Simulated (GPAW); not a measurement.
The Ag L₃ edge of atom 1 in AgCl (Pm-3m), with 8 Cl at 2.97 Å (cubic, site symmetry m-3m), was computed in 2 ways: excited-electron core hole (neutral cell) and no core hole. Program and functional: GPAW, LDA, Gaussian full width 2.4 eV up to 4 eV, rising linearly to 3.5 eV at 25 eV; cells of 2 and 8 atoms (the run without a hole in the smaller).

Each run is counted from its own lowest empty level or Fermi level and scaled to a mean of 1 over its first 20 eV.

| E (eV) | run 1 | run 2 |
| --- | --- | --- |
| -2.0 | 0.00 | 0.02 |
| -1.4 | 0.00 | 0.07 |
| -0.8 | 0.02 | 0.16 |
| -0.2 | 0.05 | 0.26 |
| 0.4 | 0.14 | 0.32 |
| 1.0 | 0.30 | 0.30 |
| 1.6 | 0.50 | 0.24 |
| 2.2 | 0.63 | 0.20 |
| 2.8 | 0.61 | 0.22 |
| 3.4 | 0.48 | 0.29 |
| 4.0 | 0.37 | 0.40 |
| 4.6 | 0.37 | 0.51 |
| 5.2 | 0.47 | 0.60 |
| 5.8 | 0.61 | 0.66 |
| 6.4 | 0.74 | 0.69 |
| 7.0 | 0.84 | 0.69 |
| 7.6 | 0.89 | 0.68 |
| 8.2 | 0.89 | 0.69 |
| 8.8 | 0.85 | 0.73 |
| 9.4 | 0.80 | 0.82 |
| 10.0 | 0.77 | 0.96 |
| 10.6 | 0.78 | 1.12 |
| 11.2 | 0.85 | 1.27 |
| 11.8 | 0.98 | 1.40 |
| 12.4 | 1.15 | 1.52 |
| 13.0 | 1.29 | 1.63 |
| 13.6 | 1.41 | 1.71 |
| 14.2 | 1.52 | 1.72 |
| 14.8 | 1.64 | 1.67 |
| 15.4 | 1.75 | 1.59 |
| 16.0 | 1.82 | 1.51 |
| 16.6 | 1.82 | 1.45 |
| 17.2 | 1.74 | 1.42 |
| 17.8 | 1.63 | 1.42 |
| 18.4 | 1.52 | 1.46 |
| 19.0 | 1.44 | 1.53 |
| 19.6 | 1.41 | 1.59 |
| 20.2 | 1.43 | 1.64 |
| 20.8 | 1.51 | 1.64 |
| 21.4 | 1.59 | 1.61 |
| 22.0 | 1.67 | 1.54 |
| 22.6 | 1.70 | 1.47 |
| 23.2 | 1.70 | 1.41 |
| 23.8 | 1.66 | 1.37 |
| 24.4 | 1.62 | 1.35 |
| 25.0 | 1.58 | 1.34 |
| 25.6 | 1.54 | 1.32 |
| 26.2 | 1.50 | 1.30 |
| 26.8 | 1.47 | 1.27 |
| 27.4 | 1.43 | 1.25 |
| 28.0 | 1.39 | 1.25 |
| 28.6 | 1.35 | 1.29 |
| 29.2 | 1.32 | 1.35 |
| 29.8 | 1.32 | 1.41 |
| 30.4 | 1.35 | 1.46 |
| 31.0 | 1.40 | 1.48 |
| 31.6 | 1.47 | 1.49 |

Question: Which run is which?

Run 1: no core hole (area from −2 to 6 eV 2.7, main maxima 2.4 eV (0.64), 7.8 eV (0.90), 16.2 eV (1.82) and 22.8 eV (1.70)). Run 2: excited-electron core hole (neutral cell) (area from −2 to 6 eV 2.5, main maxima 0.6 eV (0.32), 14.0 eV (1.72) and 20.6 eV (1.65)). With each curve scaled to its own mean, the area from −2 to 6 eV with the hole is 2.5 against 2.7, and the centre of weight from −1 to 20 eV moves by +0.1 eV (first and strongest maxima below 20 eV: 2.4 eV (0.64), 7.8 eV (0.90) and 16.2 eV (1.82) without the hole, 0.6 eV (0.32) and 14.0 eV (1.72) with it); the shape changes all the same, by 18 % r.m.s.

Measured cost of the runs behind these results (GPAW, LDA, AgCl, cutoff 430 eV), all on 4 MPI ranks of Intel Xeon Platinum 8488C (Sapphire Rapids), shared host:

| run | atoms | k-mesh | spectrum's k-mesh | empty bands | core hole | wall time |
| --- | --- | --- | --- | --- | --- | --- |
| SCF | 2 | 7×7×7 | – | – | – | 5.7 s |
| core-level spectrum | 2 | 10×10×10 | 8×8×8 | 27 | – | 17 s |
| core-level spectrum | 8 | 5×5×5 | 5×5×5 | 99 | XCH | 34 s |

[Hosts, paths, dates, database ids (printed as entryN), source tags and the programs' standing remarks are cut or masked in the printed files.]

[Lists of maxima count a maximum above −3 eV only where it reaches 4 % of the highest in the window and stands out from its surroundings by 2 % of it (1.5 % where it reaches 55 %); shoulders and weaker maxima are passed over, and of the rest the first, up to two pre-edge ones and the few strongest are named.]
